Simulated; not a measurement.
# The vacancy V_C (site 1) in SiC (P6_3mc) at charge +2

How does the lattice of SiC (P6_3mc) respond to V_C (site 1) at charge +2, and which states lie at the filling edge? The model is a cell of 108 host atoms with 1 C taken out.

Method: plane-wave PAW DFT, r2SCAN and HSE06; relaxation and single points of a defect supercell at fixed charge in a uniform background.

Report form: the programs' logs are mostly left out.

In doubt: a hybrid run on one k-point (steps 3, 4), which bears on gaps, levels and energies.

### 1. Starting point

The cell holds 107 atoms: 54 Si and 53 C. Its edges and angles: a = 9.236 Å, b = 9.236 Å, c = 15.108 Å, α = 90.0°, β = 90.0°, γ = 120.0°. It derives from SiC (space group P6_3mc). Nearest the centre at fractional (0.556, 0.444, 0.542): Si88 at 1.89 Å, Si100 at 1.89 Å, Si53 at 1.89 Å, Si51 at 1.89 Å, C47 at 3.08 Å, C94 at 3.08 Å, C106 at 3.08 Å, C11 at 3.08 Å. The cell carries charge +2.

Screening for the image-charge correction: ε∞ = (7.09, 7.09, 7.35), ε0 = (10.43, 10.43, 10.95), computed on the host (DFPT, PBEsol, on the r2SCAN cell), and a cell off the functional's own equilibrium shifts the ionic part.

The cell's shortest repeat is 9.2 Å.

The total moment is held at 2 μB.

### 2. Relaxing the atoms, r2SCAN

Each atom starts 0.05 Å or so off its site in a random direction: a symmetric start keeps its symmetry, and would miss off-centre moves and Jahn–Teller distortions. Forces are taken at one point at (¼, ¼, ¼). The cell holds 2 electrons fewer than the neutral one, with a uniform background that keeps it neutral on the whole. The moment is locked at 2 μB to get this spin state; other moments, where tried, are runs of their own.

Contents of qp2_M2.relax/input.yaml:

```yaml
crystal:
  lattice:
    - [3.07866498, 0.0, 0.0]
    - [-1.53933249, 2.66620208, 0.0]
    - [0.0, 0.0, 15.1078644]
  atoms:
    - { symbol: Si, position: [0.333333, 0.666667, 0.832985] }
    - { symbol: Si, position: [0.666667, 0.333333, 0.332985] }
    - { symbol: Si, position: [0.666667, 0.333333, 0.666501] }
    - { symbol: Si, position: [0.333333, 0.666667, 0.166501] }
    - { symbol: Si, position: [0.0, 0.0, 0.499722] }
    - { symbol: Si, position: [0.0, 0.0, 0.999722] }
    - { symbol: C, position: [0.0, 0.0, 0.874367] }
    - { symbol: C, position: [0.0, 0.0, 0.374367] }
    - { symbol: C, position: [0.333333, 0.666667, 0.707997] }
    - { symbol: C, position: [0.666667, 0.333333, 0.207997] }
    - { symbol: C, position: [0.666667, 0.333333, 0.541528] }
    - { symbol: C, position: [0.333333, 0.666667, 0.041528] }
  supercell: [3, 3, 1]
  defects: [{ vacancy: 58 }]
total_charge: 2
basis:
  ecutwfc: 500
  xc_grid: 2
hamiltonian:
  xc: r2scan
  pseudopotentials: { kind: paw, paw: { folder: soft_1 } }
kpoints:
  mp_grid: { grid: [1, 1, 1], shift: [0.25, 0.25, 0.25] }
magnetization:
  spin_polarized: true
  initial_magnetization: 2
  spin_locking: { lock_magnetization: hard }
scf:
  occupations: { method: fixed }
  max_iter: 80
output:
  forces: true
  charged_corrections:
    epsilon: [7.09, 7.09, 7.35]
    static_epsilon: [10.43, 10.43, 10.95]
    defect_position: [0.555556, 0.444444, 0.541529]
relax:
  f_tol: 0.02
  max_steps: 60
  random_displacement: { amplitude: 0.05, seed: 7307 }
checkpoint:
  write: "../qp2_M2.relax.run"
  compress: false
  write_wavefunctions: true
  write_every: 100000
```

Command:

```
dft run input.yaml --threads 8 --pin off --max-ram 18841MiB --backend cpu --events-out ev --progress --plain --runs-dir out
```

Wall time 5.6 min (8 threads of Arm Neoverse V2, shared host); peak memory 5.3 GiB.

Step by step:

```csv
step,energy less that of the first step (eV),largest force component (eV/Å)
1,0.0000,2.1748
2,-2.6539,1.2724
3,-3.5310,0.1673
4,-3.5384,0.0480
5,-3.5395,0.0262
6,-3.5398,0.0335
7,-3.5402,0.0347
8,-3.5410,0.0615
9,-3.5416,0.0401
10,-3.5423,0.0129
11,-3.5423,0.0129
```

The atoms that moved most (Å, from the sites as typed, ahead of the random displacement, the mean shift of all atoms taken out):

```csv
atom,dx,dy,dz,length
Si100,0.056,0.065,-0.034,0.092
Si53,-0.045,-0.047,0.059,0.088
Si51,-0.042,-0.047,0.025,0.068
C92,-0.025,-0.021,-0.048,0.059
C56,0.009,0.020,0.046,0.051
Si88,0.035,0.024,-0.019,0.046
C47,-0.027,0.033,0.005,0.043
C106,0.021,0.029,-0.004,0.036
```

The largest force component ends at 0.0129 eV/Å, within the tolerance of 0.02 eV/Å. The energy fell by 3.54 eV, counted from the randomly displaced start.

Neighbours of the ideal centre at the end:

```csv
atom,distance (Å)
Si51,1.907
Si88,1.913
Si53,1.926
Si100,1.964
C92,3.017
C47,3.034
C56,3.045
C57,3.059
C70,3.062
C91,3.070
C94,3.073
C45,3.083
C23,3.090
C11,3.108
C103,3.117
C106,3.117
```

### 3. Relaxation, HSE06

A change of functional changes the forces, most of all where a carrier localises, so the structure is relaxed again under HSE06.

Contents of qp2_M2.hrelax/input.yaml:

```yaml
crystal:
  checkpoint: "../qp2_M2.relax.run"
  host: checkpoint
total_charge: 2
basis:
  ecutwfc: 420
  xc_grid: 2
hamiltonian:
  xc: hse06
  pseudopotentials: { kind: paw, paw: { folder: soft_1 } }
kpoints:
  mp_grid: { grid: [1, 1, 1], shift: [0.25, 0.25, 0.25] }
magnetization:
  spin_polarized: true
  initial_magnetization: 2
  spin_locking: { lock_magnetization: hard }
scf:
  occupations: { method: fixed }
  max_iter: 80
output:
  forces: true
  charged_corrections:
    epsilon: [7.09, 7.09, 7.35]
    static_epsilon: [10.43, 10.43, 10.95]
    defect_position: [0.555556, 0.444444, 0.541529]
relax:
  f_tol: 0.03
  max_steps: 40
  escape_saddle: false
checkpoint:
  write: "../qp2_M2.hrelax.run"
  compress: false
  write_wavefunctions: true
  write_every: 100000
```

It took 14 min on 8 threads; peak memory 5.9 GiB.

The steps of the relaxation:

```csv
step,energy less that of the first step (eV),largest force component (eV/Å)
1,0.0000,0.0713
2,-0.0010,0.0285
```

The largest force component ends at 0.0285 eV/Å, within the tolerance of 0.03 eV/Å. The energy fell by 0.00 eV.

The atoms nearest to the centre after the run:

```csv
atom,distance (Å)
Si51,1.911
Si88,1.916
Si53,1.931
Si100,1.969
C92,3.017
C47,3.034
C56,3.044
C57,3.058
C70,3.062
C91,3.068
C94,3.073
C45,3.084
C23,3.090
C11,3.110
C103,3.117
```

### 4. Single point on the relaxed structure

This run also reports how far each state near the gap is spread, and the spin density at the nuclei.

Contents of qp2_M2.hybq/input.yaml:

```yaml
crystal:
  checkpoint: "../qp2_M2.hrelax.run"
  host: checkpoint
total_charge: 2
basis:
  ecutwfc: 420
  xc_grid: 2
hamiltonian:
  xc: hse06
  pseudopotentials: { kind: paw, paw: { folder: soft_1 } }
kpoints:
  mp_grid: { grid: [1, 1, 1], shift: [0.25, 0.25, 0.25] }
magnetization:
  spin_polarized: true
  initial_magnetization: 2
  spin_locking: { lock_magnetization: hard }
scf:
  occupations: { method: fixed }
  max_iter: 80
output:
  forces: true
  charged_corrections:
    epsilon: [7.09, 7.09, 7.35]
    static_epsilon: [10.43, 10.43, 10.95]
    defect_position: [0.555556, 0.444444, 0.541529]
  eigenvalues: true
  eigenstates: { localisation: true }
  populations: true
  efg: {}
  write_density: true
  write_potential: true
  volumetric_format: npy
checkpoint:
  read: "../qp2_M2.hrelax.run"
  write: "../qp2_M2.hybq.run"
  compress: false
  write_wavefunctions: false
  write_every: 100000
```

Wall time 5.7 min (8 threads); peak memory 5.6 GiB; 43 min of CPU time.

States next to the filling edge at the first k-point, on the run's own zero (eigenstates.tsv). The participation number counts the atoms that a state is spread over, of 107; bands count from 0.

```csv
spin,band,energy (eV),occupation,participation,largest share on,share
down,206,8.018,1.00,73.7,C58,0.03
down,207,8.055,1.00,71.1,C83,0.03
down,208,8.164,1.00,65.1,C56,0.04
down,209,8.254,1.00,75.7,C105,0.03
down,210,8.320,1.00,73.5,C19,0.03
down,211,8.377,1.00,67.7,C78,0.03
down,212,8.750,0.00,69.6,C36,0.03
down,213,11.492,0.00,13.6,Si53,0.14
down,214,11.780,0.00,16.0,Si51,0.17
down,215,11.880,0.00,15.8,Si53,0.14
down,216,12.365,0.00,92.0,Si88,0.02
up,208,8.078,1.00,68.4,C67,0.03
up,209,8.184,1.00,76.3,C105,0.03
up,210,8.263,1.00,70.2,C81,0.03
up,211,8.320,1.00,66.4,C78,0.03
up,212,8.451,1.00,75.5,C36,0.02
up,213,10.208,1.00,9.8,Si100,0.21
up,214,11.575,0.00,12.8,Si88,0.20
up,215,11.679,0.00,14.8,Si51,0.16
up,216,12.318,0.00,96.8,Si51,0.02
up,217,12.361,0.00,96.1,Si53,0.02
up,218,12.597,0.00,93.6,Si51,0.02
```

Under HSE06 at one point at (¼, ¼, ¼), the highest filled state is spin up, spread over 10 of 107 atoms, and the lowest empty one, 1.46 eV below it, is spin down, spread over 70 of 107 atoms.

Valence electrons by atom (Löwdin), nearest atoms first, with the excess over far atoms of the same element, which can also hold differences between inequivalent host sites (the log counts sites from 0):

```csv
atom,distance from the centre (Å),electrons,excess
Si51,1.91,3.123,0.168
Si88,1.92,3.131,0.176
Si53,1.93,3.225,0.269
Si100,1.97,3.227,0.272
C92,3.02,4.911,-0.022
C47,3.03,4.915,-0.019
C56,3.04,4.914,-0.020
C57,3.06,4.917,-0.016
```

The largest moments in the atoms' spheres: Si100 0.07, Si53 0.06, C36 0.02, C23 0.02, C10 0.02, C11 0.02 μB.

Isotropic hyperfine couplings from the contact spin densities (Fermi contact term with core polarisation, no dipolar part), the largest:

```csv
atom,isotope,distance from the centre (Å),contact spin density (e/Å³),A (MHz)
Si100,29Si,1.97,2.33,-153.7
Si53,29Si,1.93,2.10,-138.1
Si5,29Si,4.74,0.673,-44.3
C11,13C,3.11,0.334,27.8
C106,13C,3.12,0.290,24.2
Si17,29Si,4.74,0.207,-13.7
Si76,29Si,4.73,0.165,-10.9
C23,13C,3.09,0.129,10.8
Si88,29Si,1.92,0.155,-10.2
C94,13C,3.07,0.0959,8.0
```

Spin density in the ac plane at fractional y = 0.444, through the centre, with atoms of Si and C within 0.45 Å of it.

Ten even steps from '_' (-0.95 × 1e-2 e/Å³) to '@' (4.16 × 1e-2 e/Å³), each cell a mean:
```
....................................................
....................................................
....................................................
::::::............::..............::::::............
....................................................
........................::::........................
....................::::::::::......::..............
........................::::..::::::::..............
..........::::::..::::==++==::......................
::::::..::----::..::++####**::______......::::::::::
::::----====**++::--##@@%%==..__..::::::::--======--
::--======--++==::::**%%**--..::==****==::--++==--::
::::::::::..::::....::--::::::--==**++--::..::::....
....::........................::::::::::............
..................::::::::..........................
::::::........::::::::::::......::::::............::
............::......................................
..........::----::..........::::::..........::::::::
::....::----++==::....::::----==--::....::----==++--
....::--==++::::::....::--==--::::......::==++--::::
........::::::............::::............::::::....
..::::............::::::............::::............
..::::::..........::::::::..........::::::..........
....::..............::::..............::............
```
Columns run along a (9.2 Å), rows up along c (15.1 Å). Atoms in or near the plane, at fractional coordinates: Si at (0.22, 0.33), Si at (0.22, 0.67), C at (0.22, 0.21), C at (0.22, 0.54), Si at (0.56, 0.33), Si at (0.55, 0.67), C at (0.56, 0.21), Si at (0.89, 0.33), Si at (0.89, 0.67), C at (0.89, 0.21), C at (0.89, 0.54).

Valence density in the ac plane at fractional y = 0.444, through the centre, with atoms of Si and C within 0.45 Å of it. It is the smooth field of the valence electrons, not physical close to the nuclei.

Ten even steps from '0' (0.0 e/Å³) to '9' (1.6 e/Å³), each cell a mean:
```
11110000011100000111100000
11100000011100000011000000
23310000123210000133200001
34320000134310001244210001
11110000012100000111100000
11100000011100000011000000
22221111222221111222211112
22222002222221012222221012
10111111111111111111111111
00013553100001110000124642
11136997310000000001259984
21236886321100000111358874
11111111111000000111111111
11100000011100000111100000
22221111222221111222211112
22222001222221012222221012
10111111110111111110111111
00013553100014552100024542
11136997311148995211259984
21136886321247885311257874
11111111111111111111111111
11100000011100000011000000
23310000123210000233200001
34420000234310001244210001
```
Columns run along a (9.2 Å), rows up along c (15.1 Å). Atoms in or near the plane, at fractional coordinates: Si at (0.22, 0.33), Si at (0.22, 0.67), C at (0.22, 0.21), C at (0.22, 0.54), Si at (0.56, 0.33), Si at (0.55, 0.67), C at (0.56, 0.21), Si at (0.89, 0.33), Si at (0.89, 0.67), C at (0.89, 0.21), C at (0.89, 0.54).

Electrostatic potential energy in the ac plane at fractional y = 0.444, through the centre, with atoms of Si and C within 0.45 Å of it. With pseudopotentials it is smooth inside the atoms' cores, unlike the true potential.

Ten even steps from '_' (-27 eV) to '@' (13 eV), each cell a mean:
```
%%####%%@@@@@@@@%%####%%%%@@@@@@@@%%####%%@@@@@@@@%%
@@@@@@@@@@@@@@@@@@@@@@@@@@@@@@@@@@@@@@@@@@@@@@@@@@@@
%%%%%%@@@@@@@@@@@@%%%%%%@@@@@@@@@@@@%%%%@@@@@@@@@@@@
##**##%%@@@@@@@@%%##**##%%@@@@@@@@%%****##@@@@@@@@%%
%%####%%@@@@@@@@%%######%%@@@@@@@@%%####%%@@@@@@@@%%
@@@@@@@@@@@@@@@@@@@@@@@@@@@@@@@@@@@@@@@@@@@@@@@@@@@@
@@@@@@%%##====**%%@@@@%%%%++==++##%%@@@@@@##++==**%%
%%@@%%**..----..**%%%%%%--..==..::##%%%%##::::==..==
%%@@@@##::::::::**@@@@%%++..::..==%%@@@@%%--..::..++
@@@@@@@@##++++##@@@@@@@@%%######%%@@@@@@@@%%**++**%%
@@%%@@%%--____--%%@@%%@@@@@@@@@@@@@@%%%%%%++____..##
##**####++....++########%%@@@@@@@@##****##**::..--##
######%%@@@@@@@@%%%%##%%@@@@@@@@@@%%##**##%%@@@@@@%%
@@@@@@@@@@@@@@@@@@@@@@@@@@@@@@@@@@@@@@@@@@@@@@@@@@@@
@@@@@@%%##====**%%%%%%@@%%**==++##%%%%%%%%##++==**%%
%%%%%%**..----..++%%@@%%==..==::::##%%%%##::::==..==
%%@@@@##::::::::**@@@@%%++..::..--##@@@@%%--..::..++
@@@@@@@@%%**++##@@@@@@@@%%##++**%%@@@@@@@@%%**++##%%
@@%%@@%%==____--%%@@%%@@##::____++%%@@@@@@**____..##
##**##%%++::..++%%##**####==..::**%%##**%%**::..--##
%%####%%@@@@@@@@%%####%%%%@@@@@@@@%%####%%@@@@@@@@@@
@@@@@@@@@@@@@@@@@@@@@@@@@@@@@@@@@@@@@@@@@@@@@@@@@@@@
%%%%%%@@@@@@@@@@@@%%%%%%@@@@@@@@@@@@%%%%@@@@@@@@@@@@
##**##%%@@@@@@@@%%##**##%%@@@@@@@@%%****##@@@@@@@@%%
```
Columns run along a (9.2 Å; values clipped at the 3rd and 97th percentile), rows up along c (15.1 Å). Atoms in or near the plane, at fractional coordinates: Si at (0.22, 0.33), Si at (0.22, 0.67), C at (0.22, 0.21), C at (0.22, 0.54), Si at (0.56, 0.33), Si at (0.55, 0.67), C at (0.56, 0.21), Si at (0.89, 0.33), Si at (0.89, 0.67), C at (0.89, 0.21), C at (0.89, 0.54).

### 5. What came out

| Quantity | Value |
| --- | --- |
| charge | +2 |
| total moment | 2.00 μB, locked in the input |
| energy over the lowest state of this charge, uncorrected | 2.07 eV |
| energy gained in the first finished relaxation of this state as set up | 3.54 eV, from the randomly displaced start |
| largest displacement from the ideal sites (HSE06) | 0.10 Å, counted against the far atoms |
| atoms nearest to the centre (HSE06) | Si 1.91, Si 1.92, Si 1.93, Si 1.97, C 3.02, C 3.03, C 3.04, C 3.06, C 3.06, C 3.07, C 3.07, C 3.08, C 3.09 Å |
| highest filled state at the first k-point | spin up, spread over 10 of 107 atoms |
| lowest empty state at the first k-point | 1.46 eV below it, spin down, spread over 70 of 107 atoms |
| largest moment in an atom's sphere | 0.07 μB on Si100, 2.0 Å from the centre |

**Reading.** At charge +2 the cell relaxes by 3.54 eV from its start (a figure that depends in part on that start) in its first finished relaxation; after the last one (HSE06) atoms stand up to 0.10 Å from the ideal sites; at the first k-point the highest filled state is spread over 10 of 107 atoms and the lowest empty one lies 1.46 eV below it. Another run of this charge, with another spin or start, lies 2.07 eV lower under HSE06 at one point at (¼, ¼, ¼), so this is not the ground state. The energy fell by 3.542 eV from the randomly displaced start; against the sites as typed, Si100 ends farthest off, by 0.09 Å, once the mean shift is taken out. Under HSE06, first to last step the energy falls by 0.001 eV; the largest move, 0.005 Å, is that of Si100. Under HSE06 the spin or a carrier reads as spread out; as far as it is, those hyperfine couplings shrink as the cell grows and aren't those of a centre alone. What this leaves open: one k-point off the zone centre stands for the whole zone.

[Logs are printed without paths, hosts, clocks, repeated set-up lines and the standing remarks that a program may print on its own settings, such as how far it seeks lower states.]

[Hosts, paths, dates, database ids (printed as entryN), source tags and the programs' standing remarks are cut or masked in the printed files.]

[A defect's name tells the site on which it was built; relaxed atoms can leave that site.]

[For some hosts the program warned that the k-mesh of the response run may be too coarse for force constants and the static dielectric constant; such warnings are not shown here.]
